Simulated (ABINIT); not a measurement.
# BiTeI (P3m1): a self-consistent loop beyond G0W0, cycle by cycle, part 3 of 3

Wanted: G0W0 and self-consistent gaps of BiTeI (P3m1), with the cost of the cycles.

ABINIT 10.8.3; LDA and many-body steps on it, plane waves. Known limits of the many-body steps: not at the basis limit; exchange with frozen shells missing; no spin-orbit coupling; coarse k mesh.

So far. Step 7 (evGW0, cycle 3): Against the cycle before, the gap moves by +0.010 eV. Step 10 (evGW, cycle 1): Against G0W0 in ABINIT (3×3×2 mesh, 228 bands, screening to 130.6 eV, Godby-Needs plasmon pole), the gap moves by +0.141 eV.

## (12) Screening, 3×3×2 mesh, 228 bands, screening to 130.6 eV

This step: RPA screening on LDA from quasiparticle energies, plane waves, norm-conserving pseudopotentials.

run.abi

```
acell 3*1.0 Angstrom
rprim 
  4.339000001720 -0.000000000399 0.000000000000
  -2.169500000514 3.757684228710 0.000000000000
  0.000000000000 0.000000000000 6.854000000000
ntypat 3
znucl 83 52 53
natom 3
typat 1 2 3
xred 
  -0.000000000000 -0.000000000000 0.921045105949
  0.666666666667 0.333333333333 0.674954292903
  0.333333333333 0.666666666667 0.223300591148
pp_dirpath "pseudos"
pseudos "Bi.upf, Te.upf, I.upf"
ecut 34
ngkpt 3 3 2
nshiftk 1
shiftk 0 0 0
kptopt 1
chksymbreak 0
istwfk *1
occopt 1
irdwfk 1
optdriver 3
nband 228
ecuteps 4.8
inclvkb 2
awtr 1
symchi 1
irdqps 1
gwcalctyp 10
nqptdm 5
qptdm 
  0.3333333333 0.0000000000 0.0000000000
  0.3333333333 0.3333333333 0.0000000000
  0.0000000000 0.0000000000 0.5000000000
  0.3333333333 0.0000000000 0.5000000000
  0.3333333333 0.3333333333 0.5000000000
indata_prefix "in"
outdata_prefix "out"
tmpdata_prefix "tmp"
```

mrgscr.stdin

```
2
merged
q0_SCR
out_SCR
1
```

Launch:

```sh
OMP_NUM_THREADS=1 mpirun -n 8 abinit run.abi > log; mrgscr < mrgscr.stdin
```

Numbers of over 12 decimals in the logs are rounded to 6 here.

The program printed:

```text
.Version 10.8.3 of ABINIT. v10.8.2 released Aug 2026.

 Symmetries : space group P3 m 1 (#156); Bravais hP (primitive hexag.)
[... echo of the input left out ...]
== DATASET  1 ==================================================================
-   mpi_nproc: 8, omp_nthreads: 1 (-1 if OMP is not activated)

--- !DatasetInfo
iteration_state: {dtset: 1, }
dimensions: {natom: 3, nkpt: 6, mband: 228, nsppol: 1, nspinor: 1, nspden: 1, mpw: 7173, }
cutoff_energies: {ecut:  34.0, pawecutdg:  -1.0, }
[...]
q-point number  1        q = ( 0.333333, 0.000000, 0.000000) [r.l.u.]
--------------------------------------------------------------------------------
[... chi0 elements left out ...]
  Average fulfillment of the sum rule on Im[epsilon] for q-point    2 :    113.96  [%]

--------------------------------------------------------------------------------
  q-point number  2        q = ( 0.333333, 0.333333, 0.000000) [r.l.u.]
--------------------------------------------------------------------------------
[... chi0 elements left out ...]
  Average fulfillment of the sum rule on Im[epsilon] for q-point    3 :    108.66  [%]

 [... 3 further q-points ...]
```

Run time: 26 s. Hardware: 8 MPI ranks of Arm Neoverse V1, shared host; peak memory 1.8 GiB.

This step gave:

* plasma frequency: 21.65 eV
* plane waves in the screening matrix: 379

This screening reads the quasiparticle levels of the cycle before.

## (13) evGW, cycle 2

This step: evGW on LDA, plane waves, norm-conserving pseudopotentials.

Edit run.abi of step 12 so:

```diff
@@ -24,12 +24,10 @@
 irdwfk 1
-optdriver 3
+optdriver 4
 nband 228
-ecuteps 4.8
-inclvkb 2
-awtr 1
-symchi 1
-irdqps 1
 gwcalctyp 10
-nqptdm 5
-qptdm 
+ecutsigx 34
+symsigma 1
+nkptgw 6
+kptgw 
+  0.0000000000 0.0000000000 0.0000000000
   0.3333333333 0.0000000000 0.0000000000
@@ -39,2 +37,13 @@
   0.3333333333 0.3333333333 0.5000000000
+bdgw 
+  11 23
+  11 23
+  11 23
+  11 23
+  11 23
+  11 23
+ecuteps 4.8
+irdscr 1
+ppmodel 1
+irdqps 1
 indata_prefix "in"
```

Launch:

```sh
OMP_NUM_THREADS=1 mpirun -n 8 abinit run.abi > log
```

The program printed:

```text
.Version 10.8.3 of ABINIT. v10.8.2 released Aug 2026.

 Symmetries : space group P3 m 1 (#156); Bravais hP (primitive hexag.)
[... echo of the input left out ...]
== DATASET  1 ==================================================================
-   mpi_nproc: 8, omp_nthreads: 1 (-1 if OMP is not activated)

--- !DatasetInfo
iteration_state: {dtset: 1, }
dimensions: {natom: 3, nkpt: 6, mband: 228, nsppol: 1, nspinor: 1, nspden: 1, mpw: 7173, }
cutoff_energies: {ecut:  34.0, pawecutdg:  -1.0, }
[...]
.  kptgw no:  4; Maximum DeltaE = (  -0.007   0.000) for band index:  1
.  kptgw no:  5; Maximum DeltaE = (  -0.007   0.000) for band index:  2
.  kptgw no:  6; Maximum DeltaE = (  -0.008   0.001) for band index:  1

== END DATASET(S) ==============================================================
================================================================================

 -outvars: echo values of variables after computation  --------
           etotal      0.0000000000E+00
            nband         228
             nkpt           6
          spgroup         156
 [... the other variables as echoed above ...]

 Calculation completed.
```

Wall time 2.4 min (8 MPI ranks); peak memory 2.8 GiB; 19 min of CPU time.

Numbers from this step:

```yaml
quasiparticle_gap_on_the_mesh: 1.721 eV
gap_of_the_density_functional_on_the_mesh: 1.118 eV
k_of_the_valence_top: 0, 0, 0.5
k_of_the_conduction_bottom: 0, 0, 0.5
least_direct_quasiparticle_gap_on_the_computed_points: 1.721 eV
```

Against the cycle before, the gap moves by +0.004 eV.

## (14) Side by side

Times are wall times on 8 MPI ranks of Arm Neoverse V1, shared host, good to a factor of about two. A run's time includes the screening step that it read.

```
           run   mesh  bands  screening cutoff (eV)  DFT gap (eV)  gap on the mesh (eV)  direct (eV)  ε∞ used     time
          G0W0  3×3×2    228                  130.6         1.118                 1.576        1.576    15.63     55 s
evGW0, cycle 1  3×3×2    228                  130.6         1.118                 1.703        1.703    15.63    3 min
evGW0, cycle 2  3×3×2    228                  130.6         1.118                 1.625        1.625    15.63    3 min
evGW0, cycle 3  3×3×2    228                  130.6         1.118                 1.635        1.635    15.63    3 min
 evGW, cycle 1  3×3×2    228                  130.6         1.118                 1.717        1.717    12.92  3.1 min
 evGW, cycle 2  3×3×2    228                  130.6         1.118                 1.721        1.721    12.60  3.1 min
```

## (15) Results

* G0W0: 1.576 eV
* evGW0, cycle 1: 1.703 eV
* evGW0, cycle 2: 1.625 eV
* evGW0, cycle 3: 1.635 eV
* evGW, cycle 1: 1.717 eV
* evGW, cycle 2: 1.721 eV
* known limits: not at the basis limit; exchange with frozen shells missing; no spin-orbit coupling; coarse k mesh

Only the bands that the input lists are updated; the others, empty or deep, keep the functional's energies or take a rigid shift. The evGW loop starts from the last levels of evGW0, so its cycles and time come on top of those. evGW0 ends at 1.63 eV, +0.06 eV from G0W0, after 3 cycles that took 7.2 min beside the first screening; the last moved the gap by 0.010 eV. evGW ends at 1.72 eV, +0.15 eV from G0W0, after 2 cycles that took 6.2 min beside the first screening; the last moved the gap by 0.004 eV. The first cycle of evGW0 takes the full correction, without the factor Z, so it overshoots the one-shot value. Against experiment, by evGW, cycle 2: the gap of 1.72 eV lies +1.34 eV from the measured 0.38 eV (optical, 2012). An exciton line or allowed optical edge lies below the quasiparticle gap by the binding energy; a forbidden edge can push the onset above it. These are gaps on the mesh, at modest bands and cutoff. The calculation has static nuclei and no excitons; a measured gap holds zero-point and thermal motion, which mostly lowers it. Bands and cutoff are finite, so the gap is not at the basis limit. The miss can reach some tenths of an eV and take either sign; the mesh is an error of its own. The 3×3×2 mesh is coarse for this cell, which bears on the long-range parts of exchange and screening. Where an edge is built on 6p states of lead, bismuth or thallium, scalar-relativistic gaps usually stand too wide, by a few tenths to over one eV. The norm-conserving file of at least one element keeps a d shell over frozen s and p shells of the same row. Exchange with those shells is missing from the self-energy, an error of 0.3 to 0.9 eV in cases checked, whose sign depends on which edge lies on those atoms. In the updated screening the q = 0 part is built from Kohn-Sham bands under a rigid shift, the other q from the quasiparticle levels. The many-body steps are scalar-relativistic: spin-orbit coupling is not in them.

[Paths, hosts, dates, memory and timing lines, banners, echoed tables and standing remarks are left out of the program output.]

[Logs are printed without paths, hosts, clocks, repeated set-up lines and the standing remarks that a program may print on its own settings, such as how far it seeks lower states.]

[Runs of the session that timed out or met a known fault of the program may be left out.]

[Hosts, paths, dates, database ids (printed as entryN), source tags and the programs' standing remarks are cut or masked in the printed files.]

[G0W0 gaps are taken among the corrected bands and points alone; a level outside them can change the order at an edge.]

[Where the unnamed code stands beside ABINIT at settings called matched, ABINIT's density can come from a denser mesh and the files from another edition; pairs whose starting gaps differed by over 0.03 eV were left out, so agreement reads better than it is.]
